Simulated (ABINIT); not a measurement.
RbCl (Pm-3m), treated twice.

The structure is cubic, space group Pm-3m (No. 221). The conventional cell has a = 3.936 Å, b = 3.936 Å, c = 3.936 Å, α = 90.00°, β = 90.00°, γ = 90.00°. Nearest to Rb lie 8 Cl at 3.41 Å. Cl has 8 Rb at 3.41 Å nearest. Farther neighbours and most contacts between anions are not listed.

```xyz
2
Lattice="3.9360 0.0000 0.0000 0.0000 3.9360 0.0000 0.0000 0.0000 3.9360" Properties=species:S:1:pos:R:3 pbc="T T T"
Rb    0.0000    0.0000    0.0000
Cl    1.9680    1.9680    1.9680
```

The cell and positions are those that the Materials Project relaxed with its own functionals (PBE, PBE+U or r2SCAN), kept fixed. This is not the form that RbCl usually takes at ambient conditions.

The first (ABINIT, G0W0 on LDA, norm-conserving files, 2×2×2 mesh, 33 bands, screening to 87.1 eV, Godby-Needs plasmon pole) moved the gap on the mesh from 4.52 eV to 7.26 eV.

Q: What gap does the second give (ABINIT, QSGW on LDA, norm-conserving files, 2×2×2 mesh, 33 bands, screening to 87.1 eV, Godby-Needs plasmon pole, carried to self-consistency)?

8.37 eV, that is +1.11 eV from the first. Updating levels and orbitals weakens the screening, and without vertex terms the gap overshoots.

The 2×2×2 mesh is coarse for this cell, which bears on the long-range parts of exchange and screening.

In the updated screening the q = 0 part is built from Kohn-Sham bands under a rigid shift, the other q from the quasiparticle levels.

Measured cost of this study's runs, whether or not they are used above (ABINIT, LDA, RbCl, 2 atoms, cutoff 24 Ha), all on 4 MPI ranks of Arm Neoverse V1, shared host:

| run | k-mesh | bands | screening cutoff | frequencies | runs | wall time |
| --- | --- | --- | --- | --- | --- | --- |
| SCF | 6×6×6 | – | – | – | 1 | 6.5 s |
| states at fixed density | 2×2×2 | 37 | – | – | 1 | 4.2 s |
| screening | 2×2×2 | 33 | 3.2 Ha | plasmon pole | 1 | 2.7 s |
| G0W0 self-energy | 2×2×2 | 33 | 3.2 Ha | plasmon pole | 1 | 2.7 s |
| QSGW self-energy, one cycle | 2×2×2 | 33 | 3.2 Ha | plasmon pole | 7 | 4.3 to 4.5 s each |
| screening, one cycle | 2×2×2 | 33 | 3.2 Ha | plasmon pole | 11 | 2.5 s each |

Each time is that of one step. Some steps read the files of earlier runs, which need not all be listed here.

[Paths, hosts, dates, memory and timing lines, banners, echoed tables and standing remarks are left out of the program output.]

[Logs are printed without paths, hosts, clocks, repeated set-up lines and the standing remarks that a program may print on its own settings, such as how far it seeks lower states.]

[Runs of the session that timed out or met a known fault of the program may be left out.]

[Hosts, paths, dates, database ids (printed as entryN), source tags and the programs' standing remarks are cut or masked in the printed files.]

[G0W0 gaps are taken among the corrected bands and points alone; a level outside them can change the order at an edge.]

[Where the unnamed code stands beside ABINIT at settings called matched, ABINIT's density can come from a denser mesh and the files from another edition; pairs whose starting gaps differed by over 0.03 eV were left out, so agreement reads better than it is.]
